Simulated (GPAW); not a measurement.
**Li K ELNES/XANES of LiAl3 (Pm-3m) from DFT**

Aim: the near-edge shape at the Li K edge of LiAl3 (Pm-3m), and what the core hole does to it.

Main program and level: GPAW 26.7.0; X-ray absorption from dipole matrix elements to empty bands, plane-wave PAW LDA.

This is a report of a sequence of runs, with most program output left out.

## 1. Set-up

The structure is cubic, space group Pm-3m (No. 221). The conventional cell has a = 3.996 Å, b = 3.996 Å, c = 3.996 Å, α = 90.00°, β = 90.00°, γ = 90.00°. Al has 4 Li at 2.83 Å and 8 Al at 2.83 Å nearest. Li has 12 Al at 2.83 Å nearest. Farther neighbours are not listed.

As a file:

```cif
data_structure
_symmetry_space_group_name_H-M 'P 1'
_symmetry_Int_Tables_number 1
_cell_length_a 3.9958
_cell_length_b 3.9958
_cell_length_c 3.9958
_cell_angle_alpha 90.000
_cell_angle_beta 90.000
_cell_angle_gamma 90.000
_cell_volume 63.80
loop_
_atom_site_label
_atom_site_type_symbol
_atom_site_fract_x
_atom_site_fract_y
_atom_site_fract_z
_atom_site_occupancy
Al1 Al 0.00000 0.50000 0.50000 1
Al2 Al 0.50000 0.00000 0.50000 1
Al3 Al 0.50000 0.50000 0.00000 1
Li4 Li 0.00000 0.00000 0.00000 1
```

## 2. The field without a hole

A plain self-consistent run shows whether there is a gap, which decides the set-up of the core-hole run.

The input, scf.py:

```python
import numpy as np
from ase import Atoms
from ase.parallel import parprint, paropen
from gpaw import GPAW, PW, FermiDirac, Mixer, MixerDif, setup_paths
from gpaw.test import gen
setup_paths.insert(0, '.')
gen('Li', name='nch1s', xcname='LDA', corehole=(1, 0, 0), write_xml=True)
from gpaw.mpi import world
world.barrier()

atoms = Atoms('Al3Li',
    cell=[[3.995837, 0, 0],
     [0, 3.995837, 0],
     [0, 0, 3.995837]],
    scaled_positions=[[0, 0.5, 0.5],
     [0.5, 0, 0.5],
     [0.5, 0.5, 0],
     [0, 0, 0]],
    pbc=True)
atoms.calc = calc = GPAW(legacy_gpaw=True, mode=PW(500, force_complex_dtype=True), xc='LDA', setups={3: 'nch1s'},
    kpts={'size': (6, 6, 6), 'gamma': True}, occupations=FermiDirac(0.05),
    charge=0, mixer=Mixer(0.1, 5, 50), maxiter=150,
    convergence={'density': 0.0001, 'eigenstates': 1e-6}, txt='scf.txt')
energy = atoms.get_potential_energy() + calc.get_reference_energy()
ef = calc.get_fermi_level()
out = dict(energy=energy, fermi=ef, forces=atoms.get_forces().tolist())
parprint(f'all-electron energy {energy:.4f} eV, Fermi level {ef:.4f} eV')
ev = np.array([[calc.get_eigenvalues(k, s) for k in range(len(calc.get_ibz_k_points()))] for s in range(calc.get_number_of_spins())])
out['homo'], out['lumo'], out['counts'] = ev[ev < ef].max(), ev[ev > ef].min(), sorted(set((ev < ef).sum((0, 2)).tolist()))
out['filled'] = (ev[:, 0] < ef).sum(1).tolist()
import json
with paropen('out.json', 'w') as f:
    json.dump(out, f)
```

Launch:

```
OMP_NUM_THREADS=1 mpirun -n 4 gpaw python scf.py
```

The job ended after 4.2 s (4 MPI ranks of Intel Xeon Platinum 8488C (Sapphire Rapids), shared host; peak memory 0.17 GiB; 16 s of CPU time).

The mesh shows no gap, so the system is treated as a metal and the core electron is put at the Fermi level (neutral cell).

## 3. Spectrum without a core hole, Li atom 4

Without a hole the spectrum is the empty density of states of the right symmetry on the absorber, weighted by matrix elements. It needs only the small cell and serves as the baseline. The data set with a hole of occupation 0 only carries the core orbital.

The absorber has 12 Al at 2.83 Å (cuboctahedral, site symmetry m-3m).

The input, xas.py:

```python
import numpy as np
from ase import Atoms
from ase.parallel import parprint, paropen
from gpaw import GPAW, PW, FermiDirac, Mixer, MixerDif, setup_paths
from gpaw.test import gen
setup_paths.insert(0, '.')
gen('Li', name='nch1s', xcname='LDA', corehole=(1, 0, 0), write_xml=True)
from gpaw.mpi import world
world.barrier()

atoms = Atoms('Al3Li',
    cell=[[3.995837, 0, 0],
     [0, 3.995837, 0],
     [0, 0, 3.995837]],
    scaled_positions=[[0, 0.5, 0.5],
     [0.5, 0, 0.5],
     [0.5, 0.5, 0],
     [0, 0, 0]],
    pbc=True)
atoms.calc = calc = GPAW(legacy_gpaw=True, mode=PW(500, force_complex_dtype=True), xc='LDA', setups={3: 'nch1s'},
    kpts={'size': (9, 9, 9), 'gamma': True}, occupations=FermiDirac(0.1),
    charge=0, mixer=Mixer(0.1, 5, 50), maxiter=150,
    convergence={'density': 0.0001, 'eigenstates': 1e-6}, txt='scf.txt')
energy = atoms.get_potential_energy() + calc.get_reference_energy()
ef = calc.get_fermi_level()
out = dict(energy=energy, fermi=ef, forces=atoms.get_forces().tolist())
parprint(f'all-electron energy {energy:.4f} eV, Fermi level {ef:.4f} eV')
ev = np.array([[calc.get_eigenvalues(k, s) for k in range(len(calc.get_ibz_k_points()))] for s in range(calc.get_number_of_spins())])
out['homo'], out['lumo'], out['counts'] = ev[ev < ef].max(), ev[ev > ef].min(), sorted(set((ev < ef).sum((0, 2)).tolist()))
out['filled'] = (ev[:, 0] < ef).sum(1).tolist()

from ase.units import Ha
from gpaw.xas import dipole_matrix_elements
nb = int(calc.get_number_of_electrons() / 2) + 41
top, nb = nb, nb + 8 + nb // 12
nscf = calc.fixed_density(kpts={'size': (8, 8, 8), 'gamma': True}, nbands=nb,
    convergence={'bands': top, 'eigenstates': 5e-3}, maxiter=60, txt='nscf.txt')
cell = atoms.cell.array
ops = [cell.T @ U.T @ np.linalg.inv(cell.T) for U in nscf.wfs.kd.symmetry.op_scc]
E = np.arange(-25, 34, 0.1)
fwhm = np.interp(E, [4, 25], [0.9, 3.5])
Y, X, zero, highest = 0, 0, 1e9, 1e9
for spin in range(nscf.get_number_of_spins()):
    wfs = nscf.wfs
    mine = wfs.bd.get_slice()  # this rank's bands
    A = dipole_matrix_elements(wfs.setups[3])
    eps = np.zeros((wfs.kd.nibzkpts, nb))
    d = np.zeros((3, A.shape[1], wfs.kd.nibzkpts, nb), complex)
    for kpt in wfs.kpt_u:
        if kpt.s == spin and 3 in kpt.P_ani:
            eps[kpt.k, mine] = kpt.eps_n * Ha
            d[:, :, kpt.k, mine] = (kpt.weight * wfs.nspins / 2) ** 0.5 * np.inner(A, kpt.P_ani[3])
    world.sum(eps)
    world.sum(d)
    T = np.einsum('amkn,bmkn->abkn', d, d.conj()).real
    T = sum(np.einsum('ai,ijkn,bj->abkn', R, T, R) for R in ops) / len(ops)
    empty = eps > ef
    zero, highest = min(zero, eps[empty].min()), min(highest, eps[:, top - 1].min())
    lines = [(eps, T, empty)] if spin == 0 else lines + [(eps, T, empty)]
for eps, T, empty in lines:
    f = np.einsum('aakn->akn', T).reshape(3, -1)
    x = eps.ravel() - zero
    w = np.interp(x, E, fwhm) / 2.35482
    g = np.exp(-0.5 * ((E[:, None] - x) / w) ** 2) / (w * (2 * np.pi) ** 0.5)
    Y = Y + (f * empty.ravel()) @ g.T
    X = X + (f * ~empty.ravel()) @ g.T
out.update(E=E.round(2).tolist(), xas=Y.tolist(), xes=X.tolist(), zero=zero, valid=highest - zero, nk=len(eps), nb=nb)
for i in range(0, len(E), 10):
    parprint(f'{E[i]:7.2f}', *(f'{v:10.3e}' for v in Y[:, i]))
import json
with paropen('out.json', 'w') as f:
    json.dump(out, f)
```

Launch:

```
OMP_NUM_THREADS=1 mpirun -n 4 gpaw python xas.py
```

It took 10 s on 4 MPI ranks; peak memory 0.22 GiB.

The Li K spectrum, Li atom 4, no core hole (energy from the lowest empty level; intensity scaled to a mean of 1 over the first 20 eV):

| E (eV) | intensity |
| --- | --- |
| -2.00 | 0.00 |
| -1.25 | 0.00 |
| -0.50 | 0.05 |
| 0.25 | 0.27 |
| 1.00 | 0.35 |
| 1.75 | 0.50 |
| 2.50 | 0.51 |
| 3.25 | 0.60 |
| 4.00 | 0.67 |
| 4.75 | 0.65 |
| 5.50 | 0.65 |
| 6.25 | 0.68 |
| 7.00 | 0.99 |
| 7.75 | 1.07 |
| 8.50 | 1.02 |
| 9.25 | 1.17 |
| 10.00 | 1.29 |
| 10.75 | 1.13 |
| 11.50 | 0.96 |
| 12.25 | 1.01 |
| 13.00 | 1.16 |
| 13.75 | 1.21 |
| 14.50 | 1.24 |
| 15.25 | 1.32 |
| 16.00 | 1.45 |
| 16.75 | 1.54 |
| 17.50 | 1.53 |
| 18.25 | 1.44 |
| 19.00 | 1.31 |
| 19.75 | 1.12 |
| 20.50 | 0.90 |
| 21.25 | 0.70 |
| 22.00 | 0.56 |
| 22.75 | 0.47 |
| 23.50 | 0.43 |
| 24.25 | 0.41 |
| 25.00 | 0.39 |
| 25.75 | 0.37 |
| 26.50 | 0.34 |
| 27.25 | 0.31 |
| 28.00 | 0.29 |
| 28.75 | 0.27 |
| 29.50 | 0.25 |
| 30.25 | 0.26 |

Main maxima below 24 eV (height): 5.2 eV (0.68), 7.6 eV (1.08), 9.9 eV (1.29) and 17.1 eV (1.55). A K edge sees empty p states on the absorber.

The same matrix elements for filled bands give the Li K emission of Li atom 4 (ground-state approximation; energy from the lowest empty level, largest value 1):

| E (eV) | emission |
| --- | --- |
| -24.00 | 0.00 |
| -23.25 | 0.00 |
| -22.50 | 0.00 |
| -21.75 | 0.00 |
| -21.00 | 0.00 |
| -20.25 | 0.00 |
| -19.50 | 0.00 |
| -18.75 | 0.00 |
| -18.00 | 0.00 |
| -17.25 | 0.00 |
| -16.50 | 0.00 |
| -15.75 | 0.00 |
| -15.00 | 0.00 |
| -14.25 | 0.00 |
| -13.50 | 0.00 |
| -12.75 | 0.00 |
| -12.00 | 0.00 |
| -11.25 | 0.00 |
| -10.50 | 0.00 |
| -9.75 | 0.02 |
| -9.00 | 0.10 |
| -8.25 | 0.21 |
| -7.50 | 0.19 |
| -6.75 | 0.19 |
| -6.00 | 0.45 |
| -5.25 | 0.53 |
| -4.50 | 0.50 |
| -3.75 | 0.51 |
| -3.00 | 0.86 |
| -2.25 | 0.95 |
| -1.50 | 0.88 |
| -0.75 | 0.69 |
| 0.00 | 0.20 |
| 0.75 | 0.01 |
| 1.50 | 0.00 |
| 2.25 | 0.00 |
| 3.00 | 0.00 |

Emission maxima: -4.8 eV (0.55) and -2.0 eV (1.00).

## 4. Reference energy of the supercell

The photon energy needs a difference of total energies, so the cell and mesh of the coming hole run are first run without a hole.

scf.py, as its differences from that of step 2:

```diff
@@ -10,13 +10,17 @@
 
-atoms = Atoms('Al3Li',
-    cell=[[3.995837, 0, 0],
-     [0, 3.995837, 0],
-     [0, 0, 3.995837]],
-    scaled_positions=[[0, 0.5, 0.5],
-     [0.5, 0, 0.5],
+atoms = Atoms('Al6Li2',
+    cell=[[3.995837, 0, 3.995837],
+     [0, 3.995837, 3.995837],
+     [-3.995837, 0, 3.995837]],
+    scaled_positions=[[0, 0.5, 0],
+     [0.5, 0.5, 0.5],
+     [0.5, 0, 0],
+     [0, 0, 0.5],
+     [0, 0.5, 0.5],
      [0.5, 0.5, 0],
-     [0, 0, 0]],
+     [0, 0, 0],
+     [0.5, 0, 0.5]],
     pbc=True)
-atoms.calc = calc = GPAW(legacy_gpaw=True, mode=PW(500, force_complex_dtype=True), xc='LDA', setups={3: 'nch1s'},
-    kpts={'size': (6, 6, 6), 'gamma': True}, occupations=FermiDirac(0.05),
+atoms.calc = calc = GPAW(legacy_gpaw=True, mode=PW(500, force_complex_dtype=True), xc='LDA', setups={6: 'nch1s'},
+    kpts={'size': (6, 6, 6), 'gamma': True}, occupations=FermiDirac(0.1),
     charge=0, mixer=Mixer(0.1, 5, 50), maxiter=150,
```

Launch:

```
OMP_NUM_THREADS=1 mpirun -n 4 gpaw python scf.py
```

The job ended after 7.7 s (4 MPI ranks; peak memory 0.22 GiB).

Reference energy: -39899.645 eV with the cores included.

## 5. Spectrum with XCH, Li atom 4

The holes are 5.7 Å apart. In GPAW the data set carries the hole's charge, so charge=0 means a charged cell and charge=-1 a neutral one. The excited electron is kept in the cell, where it fills the lowest empty states and screens the hole. After the field has converged, empty bands are computed with the density fixed and the dipole matrix elements are summed.

xas.py, as its differences from that of step 3:

```diff
@@ -6,3 +6,3 @@
 setup_paths.insert(0, '.')
-gen('Li', name='nch1s', xcname='LDA', corehole=(1, 0, 0), write_xml=True)
+gen('Li', name='fch1s', xcname='LDA', corehole=(1, 0, 1), write_xml=True)
 from gpaw.mpi import world
@@ -10,14 +10,18 @@
 
-atoms = Atoms('Al3Li',
-    cell=[[3.995837, 0, 0],
-     [0, 3.995837, 0],
-     [0, 0, 3.995837]],
-    scaled_positions=[[0, 0.5, 0.5],
-     [0.5, 0, 0.5],
+atoms = Atoms('Al6Li2',
+    cell=[[3.995837, 0, 3.995837],
+     [0, 3.995837, 3.995837],
+     [-3.995837, 0, 3.995837]],
+    scaled_positions=[[0, 0.5, 0],
+     [0.5, 0.5, 0.5],
+     [0.5, 0, 0],
+     [0, 0, 0.5],
+     [0, 0.5, 0.5],
      [0.5, 0.5, 0],
-     [0, 0, 0]],
+     [0, 0, 0],
+     [0.5, 0, 0.5]],
     pbc=True)
-atoms.calc = calc = GPAW(legacy_gpaw=True, mode=PW(500, force_complex_dtype=True), xc='LDA', setups={3: 'nch1s'},
-    kpts={'size': (9, 9, 9), 'gamma': True}, occupations=FermiDirac(0.1),
-    charge=0, mixer=Mixer(0.1, 5, 50), maxiter=150,
+atoms.calc = calc = GPAW(legacy_gpaw=True, mode=PW(500, force_complex_dtype=True), xc='LDA', setups={6: 'fch1s'},
+    kpts={'size': (6, 6, 6), 'gamma': True}, occupations=FermiDirac(0.1),
+    charge=-1, mixer=Mixer(0.1, 5, 50), maxiter=150,
     convergence={'density': 0.0001, 'eigenstates': 1e-6}, txt='scf.txt')
@@ -33,3 +37,3 @@
 from gpaw.xas import dipole_matrix_elements
-nb = int(calc.get_number_of_electrons() / 2) + 41
+nb = int(calc.get_number_of_electrons() / 2) + 79
 top, nb = nb, nb + 8 + nb // 12
@@ -39,3 +43,3 @@
 ops = [cell.T @ U.T @ np.linalg.inv(cell.T) for U in nscf.wfs.kd.symmetry.op_scc]
-E = np.arange(-25, 34, 0.1)
+E = np.arange(-6, 34, 0.1)
 fwhm = np.interp(E, [4, 25], [0.9, 3.5])
@@ -45,3 +49,3 @@
     mine = wfs.bd.get_slice()  # this rank's bands
-    A = dipole_matrix_elements(wfs.setups[3])
+    A = dipole_matrix_elements(wfs.setups[6])
     eps = np.zeros((wfs.kd.nibzkpts, nb))
@@ -49,5 +53,5 @@
     for kpt in wfs.kpt_u:
-        if kpt.s == spin and 3 in kpt.P_ani:
+        if kpt.s == spin and 6 in kpt.P_ani:
             eps[kpt.k, mine] = kpt.eps_n * Ha
-            d[:, :, kpt.k, mine] = (kpt.weight * wfs.nspins / 2) ** 0.5 * np.inner(A, kpt.P_ani[3])
+            d[:, :, kpt.k, mine] = (kpt.weight * wfs.nspins / 2) ** 0.5 * np.inner(A, kpt.P_ani[6])
     world.sum(eps)
```

Launch:

```
OMP_NUM_THREADS=1 mpirun -n 4 gpaw python xas.py
```

Wall time 32 s (4 MPI ranks); peak memory 0.31 GiB; 2.1 min of CPU time.

The Li K spectrum, Li atom 4, excited-electron core hole (neutral cell) (energy from the lowest empty level; intensity scaled to a mean of 1 over the first 20 eV):

| E (eV) | intensity |
| --- | --- |
| -2.0 | 0.00 |
| -1.5 | 0.00 |
| -1.0 | 0.00 |
| -0.5 | 0.11 |
| 0.0 | 0.53 |
| 0.5 | 0.80 |
| 1.0 | 0.82 |
| 1.5 | 0.79 |
| 2.0 | 0.72 |
| 2.5 | 0.80 |
| 3.0 | 0.81 |
| 3.5 | 0.81 |
| 4.0 | 0.97 |
| 4.5 | 1.15 |
| 5.0 | 1.24 |
| 5.5 | 1.46 |
| 6.0 | 1.70 |
| 6.5 | 1.72 |
| 7.0 | 1.57 |
| 7.5 | 1.41 |
| 8.0 | 1.25 |
| 8.5 | 1.14 |
| 9.0 | 1.08 |
| 9.5 | 0.99 |
| 10.0 | 0.89 |
| 10.5 | 0.83 |
| 11.0 | 0.86 |
| 11.5 | 0.93 |
| 12.0 | 1.02 |
| 12.5 | 1.14 |
| 13.0 | 1.26 |
| 13.5 | 1.33 |
| 14.0 | 1.32 |
| 14.5 | 1.24 |
| 15.0 | 1.12 |
| 15.5 | 1.01 |
| 16.0 | 0.90 |
| 16.5 | 0.80 |
| 17.0 | 0.73 |
| 17.5 | 0.67 |
| 18.0 | 0.62 |
| 18.5 | 0.56 |
| 19.0 | 0.50 |
| 19.5 | 0.44 |
| 20.0 | 0.38 |
| 20.5 | 0.34 |
| 21.0 | 0.32 |
| 21.5 | 0.31 |
| 22.0 | 0.31 |
| 22.5 | 0.32 |
| 23.0 | 0.32 |
| 23.5 | 0.33 |
| 24.0 | 0.33 |
| 24.5 | 0.33 |
| 25.0 | 0.32 |
| 25.5 | 0.32 |
| 26.0 | 0.31 |
| 26.5 | 0.30 |
| 27.0 | 0.30 |
| 27.5 | 0.30 |
| 28.0 | 0.30 |
| 28.5 | 0.32 |
| 29.0 | 0.35 |
| 29.5 | 0.40 |
| 30.0 | 0.47 |

Main maxima below 24 eV (height): 1.2 eV (0.83), 6.3 eV (1.74) and 13.7 eV (1.34). 

The total-energy difference is 56.80 eV. One term is added: -3.34 eV, since the hole is spin-paired here and a spin-polarised one costs that much less in the free atom (computed apart). The photon energy is then 53.46 eV. The tabulated edge of the element is 54.7 eV. The functional leaves an error in such absolute values: in the free atom LDA prices this hole 1.0 eV below PBE (computed apart), and PBE is itself good to a few eV.

## 6. Spectrum with FCH, Li atom 4

The holes are 5.7 Å apart. In GPAW the data set carries the hole's charge, so charge=0 means a charged cell and charge=-1 a neutral one. The excited electron is left out and a uniform background balances the charge. After the field has converged, empty bands are computed with the density fixed and the dipole matrix elements are summed.

Changed against the first core-hole run: core hole to FCH.

xas.py, as its differences from that of step 5:

```diff
@@ -25,3 +25,3 @@
     kpts={'size': (6, 6, 6), 'gamma': True}, occupations=FermiDirac(0.1),
-    charge=-1, mixer=Mixer(0.1, 5, 50), maxiter=150,
+    charge=0, mixer=Mixer(0.1, 5, 50), maxiter=150,
     convergence={'density': 0.0001, 'eigenstates': 1e-6}, txt='scf.txt')
```

Elapsed: 32 s, on 4 MPI ranks; peak memory 0.3 GiB; 2.1 min of CPU time.

| E (eV) | first run | this run |
| --- | --- | --- |
| -2.0 | 0.00 | 0.00 |
| -1.0 | 0.00 | 0.00 |
| 0.0 | 0.53 | 0.43 |
| 1.0 | 0.82 | 0.82 |
| 2.0 | 0.72 | 0.74 |
| 3.0 | 0.81 | 0.82 |
| 4.0 | 0.97 | 0.88 |
| 5.0 | 1.24 | 1.19 |
| 6.0 | 1.70 | 1.61 |
| 7.0 | 1.57 | 1.65 |
| 8.0 | 1.25 | 1.32 |
| 9.0 | 1.08 | 1.09 |
| 10.0 | 0.89 | 0.93 |
| 11.0 | 0.86 | 0.83 |
| 12.0 | 1.02 | 0.96 |
| 13.0 | 1.26 | 1.19 |
| 14.0 | 1.32 | 1.33 |
| 15.0 | 1.12 | 1.18 |
| 16.0 | 0.90 | 0.94 |
| 17.0 | 0.73 | 0.75 |
| 18.0 | 0.62 | 0.63 |
| 19.0 | 0.50 | 0.52 |
| 20.0 | 0.38 | 0.41 |
| 21.0 | 0.32 | 0.33 |
| 22.0 | 0.31 | 0.31 |
| 23.0 | 0.32 | 0.31 |
| 24.0 | 0.33 | 0.32 |
| 25.0 | 0.32 | 0.32 |
| 26.0 | 0.31 | 0.31 |
| 27.0 | 0.30 | 0.30 |
| 28.0 | 0.30 | 0.30 |
| 29.0 | 0.35 | 0.33 |
| 30.0 | 0.47 | 0.43 |

The scaled spectrum changes by 5 % r.m.s. The highest intensity below 16 eV goes from 6.3 eV (1.74) to 6.5 eV (1.74).

The photon energy of the zero moves by -0.06 eV.

## 7. Spectrum with HCH, Li atom 4

The holes are 5.7 Å apart. The data set carries half a charge, which charge=0 leaves uncompensated but for the background. Half a hole is Slater's transition state, a compromise that weakens the attraction. After the field has converged, empty bands are computed with the density fixed and the dipole matrix elements are summed.

Changed against the first core-hole run: core hole from full to half.

xas.py, as its differences from that of step 6:

```diff
@@ -6,3 +6,3 @@
 setup_paths.insert(0, '.')
-gen('Li', name='fch1s', xcname='LDA', corehole=(1, 0, 1), write_xml=True)
+gen('Li', name='hch1s', xcname='LDA', corehole=(1, 0, 0.5), write_xml=True)
 from gpaw.mpi import world
@@ -23,3 +23,3 @@
     pbc=True)
-atoms.calc = calc = GPAW(legacy_gpaw=True, mode=PW(500, force_complex_dtype=True), xc='LDA', setups={6: 'fch1s'},
+atoms.calc = calc = GPAW(legacy_gpaw=True, mode=PW(500, force_complex_dtype=True), xc='LDA', setups={6: 'hch1s'},
     kpts={'size': (6, 6, 6), 'gamma': True}, occupations=FermiDirac(0.1),
```

Run time: 31 s. Hardware: 4 MPI ranks; peak memory 0.3 GiB; 2.1 min of CPU time.

| E (eV) | first run | this run |
| --- | --- | --- |
| -2.0 | 0.00 | 0.00 |
| -1.0 | 0.00 | 0.00 |
| 0.0 | 0.53 | 0.25 |
| 1.0 | 0.82 | 0.56 |
| 2.0 | 0.72 | 0.63 |
| 3.0 | 0.81 | 0.71 |
| 4.0 | 0.97 | 0.68 |
| 5.0 | 1.24 | 0.78 |
| 6.0 | 1.70 | 0.99 |
| 7.0 | 1.57 | 1.34 |
| 8.0 | 1.25 | 1.34 |
| 9.0 | 1.08 | 1.29 |
| 10.0 | 0.89 | 1.15 |
| 11.0 | 0.86 | 0.95 |
| 12.0 | 1.02 | 0.98 |
| 13.0 | 1.26 | 1.12 |
| 14.0 | 1.32 | 1.28 |
| 15.0 | 1.12 | 1.37 |
| 16.0 | 0.90 | 1.36 |
| 17.0 | 0.73 | 1.19 |
| 18.0 | 0.62 | 0.97 |
| 19.0 | 0.50 | 0.79 |
| 20.0 | 0.38 | 0.61 |
| 21.0 | 0.32 | 0.45 |
| 22.0 | 0.31 | 0.37 |
| 23.0 | 0.32 | 0.35 |
| 24.0 | 0.33 | 0.35 |
| 25.0 | 0.32 | 0.34 |
| 26.0 | 0.31 | 0.32 |
| 27.0 | 0.30 | 0.30 |
| 28.0 | 0.30 | 0.28 |
| 29.0 | 0.35 | 0.28 |
| 30.0 | 0.47 | 0.32 |

The scaled spectrum changes by 29 % r.m.s. A shift of +1.4 eV leaves 17 %. Another feature, at 15.5 eV (1.38), becomes the highest below 16 eV; the one at 6.3 eV (1.74) is now at 7.4 eV (1.36).

## 8. Cell without a hole, the energy reference

The cell changes for the next run, so it gets a reference energy of its own.

scf.py, as its differences from that of step 4:

```diff
@@ -10,16 +10,12 @@
 
-atoms = Atoms('Al6Li2',
-    cell=[[3.995837, 0, 3.995837],
-     [0, 3.995837, 3.995837],
-     [-3.995837, 0, 3.995837]],
-    scaled_positions=[[0, 0.5, 0],
-     [0.5, 0.5, 0.5],
-     [0.5, 0, 0],
-     [0, 0, 0.5],
-     [0, 0.5, 0.5],
+atoms = Atoms('Al3Li',
+    cell=[[3.995837, 0, 0],
+     [0, 3.995837, 0],
+     [0, 0, 3.995837]],
+    scaled_positions=[[0, 0.5, 0.5],
+     [0.5, 0, 0.5],
      [0.5, 0.5, 0],
-     [0, 0, 0],
-     [0.5, 0, 0.5]],
+     [0, 0, 0]],
     pbc=True)
-atoms.calc = calc = GPAW(legacy_gpaw=True, mode=PW(500, force_complex_dtype=True), xc='LDA', setups={6: 'nch1s'},
+atoms.calc = calc = GPAW(legacy_gpaw=True, mode=PW(500, force_complex_dtype=True), xc='LDA', setups={3: 'nch1s'},
     kpts={'size': (6, 6, 6), 'gamma': True}, occupations=FermiDirac(0.1),
```

Launch:

```
OMP_NUM_THREADS=1 mpirun -n 4 gpaw python scf.py
```

Run time: 4.1 s. Hardware: 4 MPI ranks; peak memory 0.17 GiB; 16 s of CPU time.

(Continued in part 2 of 2.)

[Logs are printed without paths, hosts, clocks, repeated set-up lines and the standing remarks that a program may print on its own settings, such as how far it seeks lower states.]

[Hosts, paths, dates, database ids (printed as entryN), source tags and the programs' standing remarks are cut or masked in the printed files.]

[Lists of maxima count a maximum above −3 eV only where it reaches 4 % of the highest in the window and stands out from its surroundings by 2 % of it (1.5 % where it reaches 55 %); shoulders and weaker maxima are passed over, and of the rest the first, up to two pre-edge ones and the few strongest are named.]
